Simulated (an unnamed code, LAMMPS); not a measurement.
**Molecular dynamics of glassy 25SiO2-50B2O3-12MgO-12CaO (mol %) (60 atoms)**

Wanted: a short trajectory of glassy 25SiO2-50B2O3-12MgO-12CaO (mol %) (60 atoms) with its pair distributions.

Main program and level: unnamed code; Kohn-Sham DFT, PBE, PAW (set soft_2), plane waves.

This is a report of a sequence of runs, with most program output left out.

## 1. Set-up

The cell holds 60 atoms: 4 Si, 16 B, 2 Mg, 2 Ca and 36 O. Cell: a = 8.841 Å, b = 8.841 Å, c = 8.841 Å, α = 90.0°, β = 90.0°, γ = 90.0°. 60 atoms (4 Si, 16 B, 2 Mg, 2 Ca, 36 O) placed at random at 2.19 g/cm³, melted at 3000 K for 20 ps at fixed volume with the Buckingham and Coulomb pair potential of Guillot and Sator (Geochim. Cosmochim. Acta 71, 1249 (2007)) with the boron terms of Wang et al. (J. Non-Cryst. Solids 498, 294 (2018)). Quenched from 3000 K to 300 K at 10 K/ps and fixed volume, held 10 ps at zero pressure, then minimised at fixed cell.

What the set-up can't give: The quench rate of 10 K/ps is many orders above laboratory rates, so the cell is likely richer in defects and strain than a real sample. The starting topology of bonds comes from the classical model. Only the Γ point is sampled, in a cell whose shortest periodic width is 9 Å.

## 2. Making the structure

A classical potential supplies the starting structure, since it reaches far longer times than DFT.

This step: classical MD, Buckingham and Coulomb pair potential of Guillot and Sator (Geochim. Cosmochim. Acta 71, 1249 (2007)) with the boron terms of Wang et al. (J. Non-Cryst. Solids 498, 294 (2018)) (LAMMPS 22 Jul 2025 - Update 4).

Contents of in.lmp:

```
# melt-quench of Si4B16Mg2Ca2O36
units metal
atom_style charge
boundary p p p
region box block 0 9.0953 0 9.0953 0 9.0953
create_box 5 box
mass 1 28.0850   # Si
mass 2 10.8100   # B
mass 3 24.3050   # Mg
mass 4 40.0780   # Ca
mass 5 15.9990   # O
create_atoms 1 random 4 506191 NULL overlap 1.5 maxtry 2000
create_atoms 2 random 16 506198 NULL overlap 1.5 maxtry 2000
create_atoms 3 random 2 506205 NULL overlap 1.5 maxtry 2000
create_atoms 4 random 2 506212 NULL overlap 1.5 maxtry 2000
create_atoms 5 random 36 506219 NULL overlap 1.5 maxtry 2000
pair_style buck/coul/long 9.0
pair_coeff * * 0.0 1.0 0.0
pair_coeff 1 5 50306.10 0.161 46.2978   # Si-O
pair_coeff 2 5 206941.81 0.124 35.0018   # B-O
pair_coeff 3 5 32652.64 0.178 27.281   # Mg-O
pair_coeff 4 5 155667.70 0.178 42.2597   # Ca-O
pair_coeff 5 5 9022.79 0.265 85.0921   # O-O
pair_coeff 2 2 484.40 0.35 0.0   # B-B
pair_coeff 1 2 337.70 0.29 0.0   # Si-B
set type 1 charge 1.89
set type 2 charge 1.4175
set type 3 charge 0.945
set type 4 charge 0.945
set type 5 charge -0.945
kspace_style pppm 1.0e-4
neigh_modify delay 0 every 1 check yes
thermo_style custom step time temp pe press density
thermo_modify norm yes
# [... 20 lines left out ...]
thermo 3333
fix md all npt temp 300 300 0.1 iso 0 0 1
run 10000 post no
unfix md
thermo 100
min_style cg
minimize 0 1e-3 2000 20000
write_dump all custom glass.dump id type xs ys zs modify sort id
```

Run with:

```
lmp -in in.lmp -log none -nocite
```

## 3. Single point at the start

A single point comes first, to see the forces before anything moves.

Contents of input.yaml:

```yaml
crystal:
  lattice:
    - [8.84108, 0.0, 0.0]
    - [0.0, 8.84108, 0.0]
    - [0.0, 0.0, 8.84108]
  atoms:
    - { symbol: Si, position: [0.27569, 0.41376, 0.07712] }
    - { symbol: Si, position: [0.88252, 0.96674, 0.60343] }
    - { symbol: Si, position: [0.74444, 0.75293, 0.30162] }
    - { symbol: Si, position: [0.28049, 0.94698, 0.90536] }
    - { symbol: B, position: [0.51987, 0.31212, 0.90603] }
    - { symbol: B, position: [0.52307, 0.73856, 0.86879] }
    - { symbol: B, position: [0.64826, 0.44361, 0.67081] }
    - { symbol: B, position: [0.08735, 0.6728, 0.96318] }
[... 48 atom lines left out ...]
    - { symbol: O, position: [0.93676, 0.65192, 0.91919] }
    - { symbol: O, position: [0.43833, 0.01545, 0.52774] }
    - { symbol: O, position: [0.95282, 0.08165, 0.72758] }
    - { symbol: O, position: [0.38367, 0.74501, 0.21787] }
kpoints:
  mp_grid: { grid: [1, 1, 1] }
hamiltonian:
  xc: pbe
scf:
  occupations: { method: fixed }
output:
  forces: true
```

Run with:

```
dft run input.yaml --threads 4 --pin off --max-ram 8192MiB --backend cpu --events-out ev --progress --plain --runs-dir out
```

Wall time 3.5 s (4 threads of Intel Xeon Platinum 8375C at 2.90GHz (Ice Lake), shared host); peak memory 0.88 GiB.

Numbers from this run:

| Item | Value |
| --- | --- |
| free energy | -33001.0546 eV |
| free energy per atom | -550.0176 eV/atom |
| SCF cycles | 9 |
| r.m.s. force component | 0.8877 eV/Å |
| longest force | 3.419 eV/Å |
| Fermi energy | 3.925 eV |

The r.m.s. force component of 0.89 eV/Å sets the starting point.

Length of the force by element:

```csv
element,coordination,atoms,mean length of the force (eV/Å),spread,least,most
B,all,16,1.74,0.566,0.845,2.73
Ca,all,2,1.12,0.0375,1.08,1.16
Mg,all,2,0.529,0.210,0.319,0.740
O,all,36,1.22,0.582,0.299,2.56
Si,all,4,2.05,0.872,1.06,3.42
```

## 4. Dynamics at 300 K

A Nosé–Hoover thermostat steers the temperature while disturbing the dynamics little. The time step is 1.0 fs.

input.yaml: that of step 3 with these lines changed.

```diff
@@ -15 +15,8 @@
   forces: true
+md:
+  timestep: 1.0
+  n_steps: 400
+  ensemble: nvt_nose_hoover
+  temperature: 300
+  initial_velocities: maxwell_boltzmann
+  seed: 3863
```

Run time: 14 min. Hardware: 4 threads; peak memory 0.9 GiB.

The program notes that it switched symmetry off.

The trajectory, sampled:

```csv
time (fs),T (K),potential (meV/atom),conserved (meV/atom)
0.0,300,0.0,0.00
27.0,356,-7.5,-0.01
53.0,384,-12.5,-0.03
80.0,390,-16.5,-0.05
107.0,308,-10.0,-0.04
133.0,308,-12.8,-0.06
160.0,319,-15.7,-0.04
187.0,307,-15.0,-0.01
213.0,279,-12.3,-0.04
240.0,326,-19.0,-0.05
267.0,305,-17.2,-0.03
293.0,288,-15.9,-0.06
320.0,292,-16.9,-0.07
347.0,305,-18.8,-0.05
373.0,303,-18.9,-0.04
400.0,310,-20.7,-0.07
```

Mean square displacement from the first frame to the last: Si 0.087 Å², B 0.14 Å², Mg 0.19 Å², Ca 0.13 Å², O 0.20 Å².

The mean square displacement by time lag:

```csv
time lag (fs),B (Å²),Ca (Å²),Mg (Å²),O (Å²),Si (Å²)
1.0,7.4e-5,2.9e-5,3.2e-5,4.7e-5,2.6e-5
17.0,0.0118,0.00835,0.00831,0.0104,0.00549
25.0,0.0160,0.0176,0.0160,0.0183,0.00908
42.0,0.0209,0.0450,0.0320,0.0362,0.0156
59.0,0.0285,0.0779,0.0433,0.0539,0.0207
75.0,0.0416,0.109,0.0518,0.0717,0.0248
83.0,0.0461,0.124,0.0561,0.0799,0.0277
100.0,0.0499,0.151,0.0644,0.0942,0.0352
117.0,0.0569,0.171,0.0689,0.105,0.0426
125.0,0.0597,0.177,0.0700,0.108,0.0451
141.0,0.0602,0.181,0.0731,0.113,0.0461
158.0,0.0574,0.176,0.0803,0.116,0.0459
175.0,0.0560,0.161,0.0876,0.120,0.0475
183.0,0.0551,0.152,0.0896,0.121,0.0486
200.0,0.0533,0.129,0.0906,0.124,0.0501
```

Over the second half of 400 fs the temperature averages 300 K with swings of 22 K r.m.s. The conserved energy stays within 0.12 meV/atom, peak to peak. From first frame to last O has the largest mean square displacement, 0.20 Å² at the end; the farthest move is 0.96 Å. The count of bonds goes from 91 in the first frame to 86 in the last, by one set of cutoffs: 5 pairs passed out of them and 0 came within. The run spans 0.40 ps, too short for its means to be equilibrium values.

## 5. Local order late in the run

The g(r) is a mean over the second half; what follows it is taken at the last frame.

Bonds before and after, by the cutoffs listed below:

```csv
pair,bonds before,bonds after,mean before (Å),mean after (Å),spread before (Å),spread after (Å)
O-B,52,51,1.419,1.404,0.038,0.060
O-Si,16,16,1.637,1.637,0.014,0.042
O-Ca,15,11,2.562,2.468,0.180,0.238
O-Mg,8,8,2.024,1.966,0.066,0.090
```

Density 2.38 g/cm³, 11.52 Å³ an atom.

Mean of 14 frames. Pair distribution functions g(r), in bins of 0.2 Å:

```csv
r (Å),total,O-O,O-B,O-Si,O-Ca,O-Mg,B-B
1.20,0.05,0.00,0.15,0.00,0.00,0.00,0.00
1.40,3.52,0.00,11.00,0.00,0.00,0.00,0.00
1.60,1.26,0.00,1.26,10.66,0.00,0.00,0.00
1.80,0.13,0.00,0.04,0.69,0.00,1.59,0.00
2.00,0.22,0.00,0.01,0.00,0.13,5.35,0.00
2.20,0.26,0.37,0.01,0.00,2.28,0.83,0.00
2.40,1.48,3.78,0.01,0.07,2.21,0.00,0.44
2.60,0.80,1.21,0.09,0.08,1.89,0.00,2.65
2.80,0.84,0.99,0.22,0.22,1.02,0.03,1.79
3.00,0.77,0.76,0.62,0.52,0.54,0.58,0.08
3.20,0.93,0.95,0.94,0.98,0.78,0.79,0.51
3.40,1.17,0.77,1.61,1.74,0.59,1.10,1.06
3.60,1.38,0.78,2.38,1.04,0.88,1.72,0.86
3.80,1.23,0.70,1.86,1.54,1.02,1.08,1.32
4.00,1.12,0.93,1.12,2.15,1.28,1.08,1.35
4.20,0.85,0.95,0.71,0.60,1.22,1.11,0.91
```

Bonds by pair of elements; cutoffs follow the first minimum of g(r), held within bounds set by covalent radii, and pairs that aren't listed don't count as bonded:

```csv
pair A-B,cutoff (Å),bonds,mean length (Å),spread (Å),shortest (Å),B about A,A about B
O-B,1.83,51,1.40,0.06,1.32,1.42,3.19
O-Si,2.12,16,1.64,0.042,1.55,0.444,4
O-Ca,2.93,11,2.47,0.238,2.12,0.306,5.5
O-Mg,2.58,8,1.97,0.09,1.80,0.222,4
```

How many atoms have how many bonded neighbours:

```csv
element,mean,2,3,4,5,6
B,3.19,0,13,3,0,0
Ca,5.5,0,0,0,1,1
Mg,4,0,0,2,0,0
O,2.39,22,14,0,0,0
Si,4,0,0,4,0,0
```

Bond angles (no mean is given where the spread exceeds 20°):

```csv
angle,count,mean (°),spread (°)
O-B-O,57,116,6.4
O-Ca-O,25,-,-
O-Si-O,24,109,7.2
B-O-B,16,146,17.1
B-O-Si,15,137,12.7
```

Oxygen atoms by the number of network formers (Si, P, Ge, B, Al, As, Ga) bound to them:

```csv
network formers bound to O,O atoms,per cent
0,0,0
1,5,13.9
2,31,86.1
```

Network units: each former by its oxygen neighbours and how many of them bridge to another former:

```csv
former,O neighbours,bridging O,atoms
Si,4,3,1
Si,4,4,3
B,3,1,1
B,3,2,2
B,3,3,10
B,4,4,3
```

Bond length by coordination (bonds to H left out):

```csv
element,coordination,atoms,mean bond length (Å)
B,3,13,1.38
B,4,3,1.49
Ca,5,1,2.35
Ca,6,1,2.56
O,2,22,1.48
O,3,14,1.80
```

Rings of the network by King's shortest-path rule, up to 12 atoms, one path for each pair of neighbours; H, halogens, alkali and alkaline-earth atoms are left out, and the last column divides by all other atoms, bonded or not:

```csv
ring size (atoms),rings,per network atom
8,1,0.018
10,1,0.018
12,3,0.054
```

First main peaks of g(r), for some of the pairs, lie near 2.4 Å (O-O), 1.4 Å (O-B), 1.6 Å (O-Si), 2.2 Å (O-Ca), 2.0 Å (O-Mg) and 2.6 Å (B-B). By these cutoffs 81 % of B atoms have 3, 50 % of Ca atoms have 5 and as many 6, all Mg atoms have 4 and 61 % of O atoms have 2 bonded neighbours. The O-B-O angle averages 116° with a spread of 6°. 86 % of the oxygens bridge two formers (Si and B) and 14 % are non-bridging. The commonest B unit has 3 oxygens, 3 of them shared with other formers (10 of 16 atoms). Rings of 12 atoms are the most common (60 % of those counted); sizes run from 8 to 12, where the search stops.

## 6. Single point at the last frame

The last frame is solved again with fuller output, to read the electronic structure of a thermally displaced geometry.

Contents of input.yaml:

```yaml
crystal:
  lattice:
    - [8.84108, 0.0, 0.0]
    - [0.0, 8.84108, 0.0]
    - [0.0, 0.0, 8.84108]
  atoms:
    - { symbol: Si, position: [0.27352, 0.42133, 0.09069] }
    - { symbol: Si, position: [0.92517, 0.97321, 0.5887] }
    - { symbol: Si, position: [0.72587, 0.75233, 0.31086] }
    - { symbol: Si, position: [0.26621, 0.91611, 0.88216] }
    - { symbol: B, position: [0.52425, 0.34406, 0.90988] }
    - { symbol: B, position: [0.50297, 0.70237, 0.89098] }
    - { symbol: B, position: [0.66231, 0.42287, 0.67459] }
    - { symbol: B, position: [0.06491, 0.65132, 0.96096] }
[... 48 atom lines left out ...]
    - { symbol: O, position: [0.91942, 0.61472, 0.92606] }
    - { symbol: O, position: [0.49095, 0.01246, 0.60445] }
    - { symbol: O, position: [0.97333, 0.06427, 0.74792] }
    - { symbol: O, position: [0.38539, 0.76504, 0.231] }
kpoints:
  mp_grid: { grid: [1, 1, 1] }
hamiltonian:
  xc: pbe
scf:
  occupations: { method: fixed }
output:
  forces: true
  stress: true
  populations: true
  dos:
    method: { smearing: { sigma: 0.1 } }
    de: 0.1
    projected: { site_lists: { B: [B], Ca: [Ca], Mg: [Mg], O: [O], Si: [Si] } }
  eigenvalues: true
  write_density: true
  write_potential: true
  volumetric_format: npy
```

Run time: 7.7 s. Hardware: 4 threads; peak memory 0.84 GiB; 25 s of CPU time.

Numbers from this run:

| Item | Value |
| --- | --- |
| free energy | -33002.2961 eV |
| free energy per atom | -550.0383 eV/atom |
| SCF cycles | 9 |
| pressure | 1.367 GPa |
| r.m.s. force component | 0.7831 eV/Å |
| longest force | 2.534 eV/Å |
| Fermi energy | 3.531 eV |
| gap (highest filled to lowest empty level) | 4.121 eV |
| spilling of the projection | 0.01009 |

Neighbours are counted within 1.83 Å (O-B), 2.12 Å (O-Si), 2.93 Å (O-Ca), 2.58 Å (O-Mg), the cutoffs taken from the dynamics.

Length of the force by element and coordination:

```csv
element,coordination,atoms,mean length of the force (eV/Å),spread,least,most
B,all,16,1.36,0.630,0.386,2.53
B,3,13,1.38,0.696,0.386,2.53
B,4,3,1.27,0.0935,1.18,1.39
Ca,all,2,0.616,0.0818,0.534,0.698
Ca,5,1,0.698,0,0.698,0.698
Ca,6,1,0.534,0,0.534,0.534
Mg,all,2,1.35,0.0953,1.26,1.45
O,all,36,1.12,0.527,0.323,2.23
O,2,22,1.11,0.581,0.323,2.23
O,3,14,1.15,0.428,0.585,1.96
Si,all,4,1.78,0.704,0.614,2.50
```

Löwdin charges by element and coordination (they lack the spilled electrons, 0.054 e an atom on average):

```csv
element,coordination,atoms,mean charge (e),spread,least,most
B,all,16,0.619,0.038,0.535,0.669
B,3,13,0.626,0.0385,0.535,0.669
B,4,3,0.587,0.0074,0.576,0.593
Ca,all,2,1.80,0.003,1.79,1.80
Ca,5,1,1.79,0,1.79,1.79
Ca,6,1,1.80,0,1.80,1.80
Mg,all,2,1.68,0.0054,1.68,1.69
O,all,36,-0.570,0.159,-0.953,-0.356
O,2,22,-0.519,0.146,-0.953,-0.356
O,3,14,-0.651,0.143,-0.858,-0.448
Si,all,4,1.73,0.0449,1.68,1.79
```

States in the cell by windows of 1 eV, zero at the Fermi level; the larger projections on atomic orbitals stand beside the total:

```csv
from (eV),to (eV),total,O p,B p
-14,-11,0.0,0.0,0.0
-11,-10,4.7,3.3,0.2
-10,-9,9.3,6.5,0.8
-9,-8,12.1,8.5,1.5
-8,-7,17.1,12.0,3.3
-7,-6,14.9,10.5,2.9
-6,-5,14.8,10.8,2.5
-5,-4,24.3,18.9,3.0
-4,-3,27.9,23.6,2.3
-3,-2,38.4,35.3,1.2
-2,-1,33.7,32.1,0.5
-1,0,17.7,16.9,0.2
0,1,1.1,1.1,0.0
1,3,0.0,0.0,0.0
3,4,0.1,0.0,0.0
4,5,2.0,0.1,0.1
```

With fixed occupations the program's Fermi level is the highest filled level; weight inside the gap is the broadening of levels at its edges.

Between -26 and -14 eV lie 84 more states.

The stored curve holds about 300 of the 320 electrons; the rest, give or take the few that broadening carries across the Fermi level, lie in deeper levels below its range.

The levels nearest the highest filled one (over half full), pooled over k-points and spins:

```csv
level less the highest filled one (eV),occupation
-0.755,2
-0.661,2
-0.471,2
-0.331,2
-0.258,2
0,2
4.12,0
5.14,0
5.22,0
5.40,0
5.59,0
5.63,0
```

Electrostatic potential energy in the ac plane at fractional y = 0.959, with atoms of Si and B and Mg and Ca and O within 0.2 Å of it. With pseudopotentials it is smooth inside the atoms' cores, unlike the true potential.

Ten even steps from '0' (-50 eV) to '9' (10 eV), each cell a mean:
```
9999876678899999986200168
9998742257999999987411478
9998720037999999998766789
9998741158999999999888899
9999875578999999999999999
9999963589999999999999999
9999830269999999999998888
8999831279999999986687656
6899975678864687752255101
4899999877853442331253000
5899999877886620045575101
7899999988999730268987545
8999999999999876689998877
8889999999999998999999987
7668899999999999999999998
6225679999999999999999998
6215789999999999999999998
7657899998888999999999999
9889999987667899999999999
9999999875115899999999999
9999999872003799999999999
9999999873004899999877889
9999999887457899998533578
9999988888888999987200268
```
Columns run along a (8.8 Å; values clipped at the 3rd and 97th percentile), rows up along c (8.8 Å). Atoms in or near the plane, at fractional coordinates: Si at (0.93, 0.59), B at (0.62, 0.54), Mg at (0.43, 0.13), Ca at (0.83, 0.98), O at (0.25, 0.70).

(Continued in part 2 of 2.)

[Logs are printed without paths, hosts, clocks, repeated set-up lines and the standing remarks that a program may print on its own settings, such as how far it seeks lower states.]

[Hosts, paths, dates, database ids (printed as entryN), source tags and the programs' standing remarks are cut or masked in the printed files.]
